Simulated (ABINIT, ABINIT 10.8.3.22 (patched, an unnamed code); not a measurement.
# MgS (F-43m): G0W0 on several meshes in ABINIT

Wanted: mesh dependence and cost of G0W0 for MgS (F-43m).

Calculated with ABINIT 10.8.3.22 (patched build); LDA and many-body steps on it, plane waves.

## Step 1: The starting structure

It takes space group F-43m (No. 216, cubic). Conventional cell: a = 5.666 Å, b = 5.666 Å, c = 5.666 Å, α = 90.00°, β = 90.00°, γ = 90.00°. Mg has 4 S at 2.45 Å nearest. Nearest to S lie 4 Mg at 2.45 Å. Farther neighbours and most contacts between anions are not listed.

The cell and positions are those that the Materials Project relaxed with its own functionals (PBE, PBE+U or r2SCAN), kept fixed. This is not the form that MgS usually takes at ambient conditions.

## Step 2: Empty states on the mesh, 4×4×4 mesh, 89 bands

This step: ABINIT 10.8.3.22 (patched build); DFT, LDA, plane waves, norm-conserving pseudopotentials.

The sums over transitions need many empty states on a uniform mesh; this step solves for them.

File run.abi:

```
acell 3*1.0 Angstrom
rprim 
  -0.000000000000 2.833120046800 2.833120046800
  2.833120046800 -0.000000000000 2.833120046800
  2.833120046800 2.833120046800 -0.000000000000
ntypat 2
znucl 12 16
natom 2
typat 1 2
xred 
  0.000000000000 0.000000000000 0.000000000000
  0.750000000000 0.750000000000 0.750000000000
pp_dirpath "pseudos"
pseudos "Mg.upf, S.upf"
ecut 38
ngkpt 4 4 4
nshiftk 1
shiftk 0 0 0
kptopt 1
chksymbreak 0
iscf -2
irdden 1
istwfk *1
nband 89
nbdbuf 8
tolwfr 1e-09
nstep 60
prtvol 0
indata_prefix "in"
outdata_prefix "out"
tmpdata_prefix "tmp"
```

The run is started by

```
$ abinit run.abi > log
```

Numbers of over 12 decimals in the logs are rounded to 6 here.

The program printed:

```text
.Version 10.8.3.22 of ABINIT. v10.8.2 released Aug 2026.

 Symmetries : space group F-4 3 m (#216); Bravais cF (face-center cubic)
[... echo of the input left out ...]
== DATASET  1 ==================================================================
-   mpi_nproc: 1, omp_nthreads: -1 (-1 if OMP is not activated)

--- !DatasetInfo
iteration_state: {dtset: 1, }
dimensions: {natom: 2, nkpt: 8, mband: 89, nsppol: 1, nspinor: 1, nspden: 1, mpw: 3479, }
cutoff_energies: {ecut:  38.0, pawecutdg:  -1.0, }
[...]
2.59960    2.64356    2.68157    2.68157    2.68157    2.81708    2.81708    2.81708
   2.94385    2.94385    2.94385    2.99406    2.99406    3.01621    3.01621    3.01621
   3.09984
 prteigrs : prtvol=0 or 1, do not print more k-points.

== END DATASET(S) ==============================================================
================================================================================

 -outvars: echo values of variables after computation  --------
            nband          89
             nkpt           8
          spgroup         216
 [... the other variables as echoed above ...]

 Calculation completed.
```

It took 55 s on 1 MPI rank of Arm Neoverse V1, shared host; peak memory 0.1 GiB.

Numbers from this step:

| Quantity | Value |
| --- | --- |
| gap | 3.165 eV |
| k of the valence top | 0, 0, 0 |
| k of the conduction bottom | 0, 0, 0 |
| least direct gap | 3.165 eV |
| k points computed | 8 |
| lowest point of the top converged band, above the valence top | 71.2669 eV |

On this mesh the gap is 3.165 eV.

The density comes from a self-consistent run that is not shown.

## Step 3: Screening, 4×4×4 mesh, 38 bands, screening to 114.3 eV

The RPA dielectric matrix is built and inverted for each q.

This step: RPA screening on LDA, plane waves, norm-conserving pseudopotentials.

run.abi, as its differences from that of step 2:

```diff
@@ -20,10 +20,11 @@
 chksymbreak 0
-iscf -2
-irdden 1
 istwfk *1
-nband 89
-nbdbuf 8
-tolwfr 1e-09
-nstep 60
-prtvol 0
+occopt 1
+irdwfk 1
+optdriver 3
+nband 38
+ecuteps 4.2
+inclvkb 2
+awtr 1
+symchi 1
 indata_prefix "in"
```

The run is started by

```
$ abinit run.abi > log
```

The program printed:

```text
.Version 10.8.3.22 of ABINIT. v10.8.2 released Aug 2026.

 Symmetries : space group F-4 3 m (#216); Bravais cF (face-center cubic)
[... echo of the input left out ...]
== DATASET  1 ==================================================================
-   mpi_nproc: 1, omp_nthreads: -1 (-1 if OMP is not activated)

--- !DatasetInfo
iteration_state: {dtset: 1, }
dimensions: {natom: 2, nkpt: 8, mband: 38, nsppol: 1, nspinor: 1, nspden: 1, mpw: 3479, }
cutoff_energies: {ecut:  38.0, pawecutdg:  -1.0, }
electrons: {nelect:   1.60000000E+01, charge:   0.00000000E+00, occopt:   1.00000000E+00, tsmear:   1.00000000E-02, }

 SCREENING: Calculation of the susceptibility and dielectric matrices

 Based on a program developped by R.W. Godby, V. Olevano, G. Onida, and L. Reining.
 Incorporated in ABINIT by V. Olevano, G.-M. Rignanese, and M. Torrent.
.Using double precision arithmetic ; gwpc =  8

[... cell and pseudopotentials left out ...]
--------------------------------------------------------------------------------

 ==== K-mesh for the wavefunctions ====
 Number of points in the irreducible wedge :     8
[... list of points left out ...]
 Together with 24 symmetry operations and time-reversal symmetry
 yields    64 points in the full Brillouin Zone.

 ==== Q-mesh for the screening function ====
 Number of points in the irreducible wedge :     8
[... list of points left out ...]
 Together with 24 symmetry operations and time-reversal symmetry
 yields    64 points in the full Brillouin Zone.

 setmesh: FFT mesh size selected  =    27x   27x   27
          total number of points  =        19683

 vcoul_init : cutoff-mode = AUXILIARY_FUNCTION
 q-points for optical limit:   1
     1)      0.000010    0.000020    0.000030

- screening: taking advantage of time-reversal symmetry
- Maximum band index for partially occupied states nbvw = 8
- Remaining bands to be divided among processors   nbcw = 30
- Number of bands treated by each node ~30

 Number of electrons calculated from density =   16.0000; Expected =   16.0000
 average of density, n =  0.052131
 r_s =    1.6606
 omega_plasma =   22.0244 [eV]

 calculating chi0 at frequencies [eV] :
  1    0.000000E+00    0.000000E+00
  2    0.000000E+00    2.202444E+01

--------------------------------------------------------------------------------
  q-point number  1        q = ( 0.000000, 0.000000, 0.000000) [r.l.u.]
--------------------------------------------------------------------------------
[... chi0 elements left out ...]
 For q-point:  0.000010 0.000020 0.000030
  dielectric constant =   4.3662
  dielectric constant without local fields =   5.1451

  Average fulfillment of the sum rule on Im[epsilon] for q-point    1 :     37.93  [%]
[... wings left out ...]
  q-point number  2        q = ( 0.250000, 0.000000, 0.000000) [r.l.u.]
--------------------------------------------------------------------------------
[... chi0 elements left out ...]
  Average fulfillment of the sum rule on Im[epsilon] for q-point    2 :     49.92  [%]

 [... 6 further q-points ...]
```

Elapsed: 16 s, on 1 MPI rank; peak memory 0.18 GiB.

Numbers from this step:

```yaml
eps_infinity_with_local_fields_on_this_mesh_along_the_program_s_q_direction: 4.366
the_same_without_local_fields: 5.145
plasma_frequency: 22.02 eV
plane_waves_in_the_screening_matrix: 137
```

Local fields lower ε∞ by 15 %. On a Γ-centred mesh this coarse the value itself is usually too large, while a short band sum pulls it down.

## Step 4: 4×4×4

The self-energy is evaluated for the states that the input lists, and the levels follow from it, in one-shot runs by the linearised quasiparticle equation.

This step: G0W0 on LDA, plane waves, norm-conserving pseudopotentials.

run.abi, as its differences from that of step 3:

```diff
@@ -23,8 +23,15 @@
 irdwfk 1
-optdriver 3
+optdriver 4
 nband 38
+gwcalctyp 0
+ecutsigx 38
+symsigma 1
+nkptgw 1
+kptgw 
+  0.0000000000 0.0000000000 0.0000000000
+bdgw 
+  6 12
 ecuteps 4.2
-inclvkb 2
-awtr 1
-symchi 1
+irdscr 1
+ppmodel 1
 indata_prefix "in"
```

The run is started by

```
$ abinit run.abi > log
```

The program printed:

```text
.Version 10.8.3.22 of ABINIT. v10.8.2 released Aug 2026.

 Symmetries : space group F-4 3 m (#216); Bravais cF (face-center cubic)
[... echo of the input left out ...]
== DATASET  1 ==================================================================
-   mpi_nproc: 1, omp_nthreads: -1 (-1 if OMP is not activated)

--- !DatasetInfo
iteration_state: {dtset: 1, }
dimensions: {natom: 2, nkpt: 8, mband: 38, nsppol: 1, nspinor: 1, nspden: 1, mpw: 3479, }
cutoff_energies: {ecut:  38.0, pawecutdg:  -1.0, }
electrons: {nelect:   1.60000000E+01, charge:   0.00000000E+00, occopt:   1.00000000E+00, tsmear:   1.00000000E-02, }

 SIGMA: Calculation of the GW corrections

 Based on a program developped by R.W. Godby, V. Olevano, G. Onida, and L. Reining.
 Incorporated in ABINIT by V. Olevano, G.-M. Rignanese, and M. Torrent.
.Using double precision arithmetic ; gwpc =  8

[... cell and pseudopotentials left out ...]
--------------------------------------------------------------------------------

 ==== K-mesh for the wavefunctions ====
 Number of points in the irreducible wedge :     8
[... list of points left out ...]
 Together with 24 symmetry operations and time-reversal symmetry
 yields    64 points in the full Brillouin Zone.

 ==== Q-mesh for screening function ====
 Number of points in the irreducible wedge :     8
[... list of points left out ...]
 Together with 24 symmetry operations and time-reversal symmetry
 yields    64 points in the full Brillouin Zone.

 vcoul_init : cutoff-mode = AUXILIARY_FUNCTION
 q-points for optical limit:   1
     1)      0.000010    0.000020    0.000030
 setmesh: FFT mesh size selected  =    45x   45x   45
          total number of points  =        91125

 Number of electrons calculated from density =   16.0000; Expected =   16.0000
 average of density, n =  0.052131
 r_s =    1.6606
 omega_plasma =   22.0244 [eV]

 === KS Band Gaps ===
  >>>> For spin  1
   Minimum direct gap =   3.1654 [eV], located at k-point      :   0.0000  0.0000  0.0000
   Fundamental gap    =   3.1654 [eV], Top of valence bands at :   0.0000  0.0000  0.0000
                                       Bottom of conduction at :   0.0000  0.0000  0.0000
 SIGMA fundamental parameters:
 PLASMON POLE MODEL  1
 number of plane-waves for SigmaX                 3479
 number of plane-waves for SigmaC and W            137
 number of plane-waves for wavefunctions          3479
 number of bands                                    38
 number of independent spin polarizations            1
 number of spinorial components                      1
 number of k-points in IBZ                           8
 number of q-points in IBZ                           8
 number of symmetry operations                      24
 number of k-points in BZ                           64
 number of q-points in BZ                           64
 number of frequencies for dSigma/dE                 9
 frequency step for dSigma/dE [eV]                0.25
 number of omega for Sigma on real axis              0
 max omega for Sigma on real axis  [eV]           0.00
 zcut for avoiding poles [eV]                     0.10

 EPSILON^-1 parameters (SCR file):
 dimension of the eps^-1 matrix on file            137
 dimension of the eps^-1 matrix used               137
 number of plane-waves for wavefunctions          3479
 number of bands                                    38
 number of q-points in IBZ                           8
 number of frequencies                               2
 number of real frequencies                          1
 number of imag frequencies                          1

 matrix elements of self-energy operator (all in [eV])

 Perturbative Calculation

--- !SelfEnergy_ee
iteration_state: {dtset: 1, }
kpoint     : [   0.000,    0.000,    0.000, ]
spin       : 1
KS_gap     :    3.165
QP_gap     :    4.926
Delta_QP_KS:    1.761
data: !SigmaeeData |
     Band     E0 <VxcDFT>   SigX SigC(E0)      Z dSigC/dE  Sig(E)    E-E0       E
        6   1.305 -12.870 -16.221   2.265   0.780  -0.282 -13.717  -0.847   0.458
        7   1.305 -12.870 -16.221   2.265   0.780  -0.282 -13.717  -0.847   0.458
        8   1.305 -12.870 -16.221   2.265   0.780  -0.282 -13.717  -0.847   0.458
        9   4.470  -9.360  -5.069  -3.172   0.817  -0.223  -8.446   0.914   5.384
       10   9.041 -10.175  -4.841  -3.566   0.810  -0.235  -8.744   1.431  10.472
       11   9.041 -10.175  -4.841  -3.566   0.810  -0.235  -8.744   1.431  10.472
       12   9.041 -10.175  -4.841  -3.566   0.810  -0.235  -8.744   1.431  10.472

== END DATASET(S) ==============================================================
================================================================================

 -outvars: echo values of variables after computation  --------
           etotal      0.0000000000E+00
            nband          38
             nkpt           8
          spgroup         216
 [... the other variables as echoed above ...]

 Calculation completed.
```

Wall time 4.7 s (1 MPI rank); peak memory 0.22 GiB.

Numbers from this step:

- G0W0 gap on the points computed: 4.926 eV
- starting gap on the mesh: 3.165 eV
- k of the valence top: 0, 0, 0
- k of the conduction bottom: 0, 0, 0
- Z at the valence top: 0.78
- Z at the conduction bottom: 0.817
- least direct G0W0 gap on the computed points: 4.926 eV

The gap on the mesh goes from 3.17 eV to 4.93 eV, a correction of +1.76 eV.

## Step 5: Empty states on the mesh, 2×2×2 mesh, 42 bands

This step: DFT, LDA, plane waves, norm-conserving pseudopotentials.

run.abi, as its differences from that of step 4:

```diff
@@ -15,3 +15,3 @@
 ecut 38
-ngkpt 4 4 4
+ngkpt 2 2 2
 nshiftk 1
@@ -20,18 +20,10 @@
 chksymbreak 0
+iscf -2
+irdden 1
 istwfk *1
-occopt 1
-irdwfk 1
-optdriver 4
-nband 38
-gwcalctyp 0
-ecutsigx 38
-symsigma 1
-nkptgw 1
-kptgw 
-  0.0000000000 0.0000000000 0.0000000000
-bdgw 
-  6 12
-ecuteps 4.2
-irdscr 1
-ppmodel 1
+nband 42
+nbdbuf 4
+tolwfr 1e-09
+nstep 60
+prtvol 0
 indata_prefix "in"
```

The run is started by

```
$ abinit run.abi > log
```

The program printed:

```text
.Version 10.8.3.22 of ABINIT. v10.8.2 released Aug 2026.

 Symmetries : space group F-4 3 m (#216); Bravais cF (face-center cubic)
[... echo of the input left out ...]
== DATASET  1 ==================================================================
-   mpi_nproc: 1, omp_nthreads: -1 (-1 if OMP is not activated)

--- !DatasetInfo
iteration_state: {dtset: 1, }
dimensions: {natom: 2, nkpt: 3, mband: 42, nsppol: 1, nspinor: 1, nspden: 1, mpw: 3479, }
cutoff_energies: {ecut:  38.0, pawecutdg:  -1.0, }
[...]
0.97936    0.98531    0.98531    1.18207    1.18207    1.18207    1.35895    1.35895
   1.35895    1.40639    1.41816    1.41816    1.55787    1.55787    1.55787    1.60610
   1.60610    1.66556
 prteigrs : prtvol=0 or 1, do not print more k-points.

== END DATASET(S) ==============================================================
================================================================================

 -outvars: echo values of variables after computation  --------
            nband          42
             nkpt           3
          spgroup         216
 [... the other variables as echoed above ...]

 Calculation completed.
```

It took 8.8 s on 1 MPI rank; peak memory 0.07 GiB.

Numbers from this step:

```yaml
gap: 3.165 eV
k_of_the_valence_top: 0, 0, 0
k_of_the_conduction_bottom: 0, 0, 0
least_direct_gap: 3.165 eV
k_points_computed: 3
lowest_point_of_the_top_converged_band_above_the_valence_top: 38.04 eV
```

On this mesh the gap is 3.165 eV.

(Part 1 of 2 ends here.)

[Paths, hosts, dates, memory and timing lines, banners, echoed tables and standing remarks are left out of the program output.]

[Logs are printed without paths, hosts, clocks, repeated set-up lines and the standing remarks that a program may print on its own settings, such as how far it seeks lower states.]

[Runs of the session that timed out or met a known fault of the program may be left out.]

[Hosts, paths, dates, database ids (printed as entryN), source tags and the programs' standing remarks are cut or masked in the printed files.]

[G0W0 gaps are taken among the corrected bands and points alone; a level outside them can change the order at an edge.]

[Where the unnamed code stands beside ABINIT at settings called matched, ABINIT's density can come from a denser mesh and the files from another edition; pairs whose starting gaps differed by over 0.03 eV were left out, so agreement reads better than it is.]
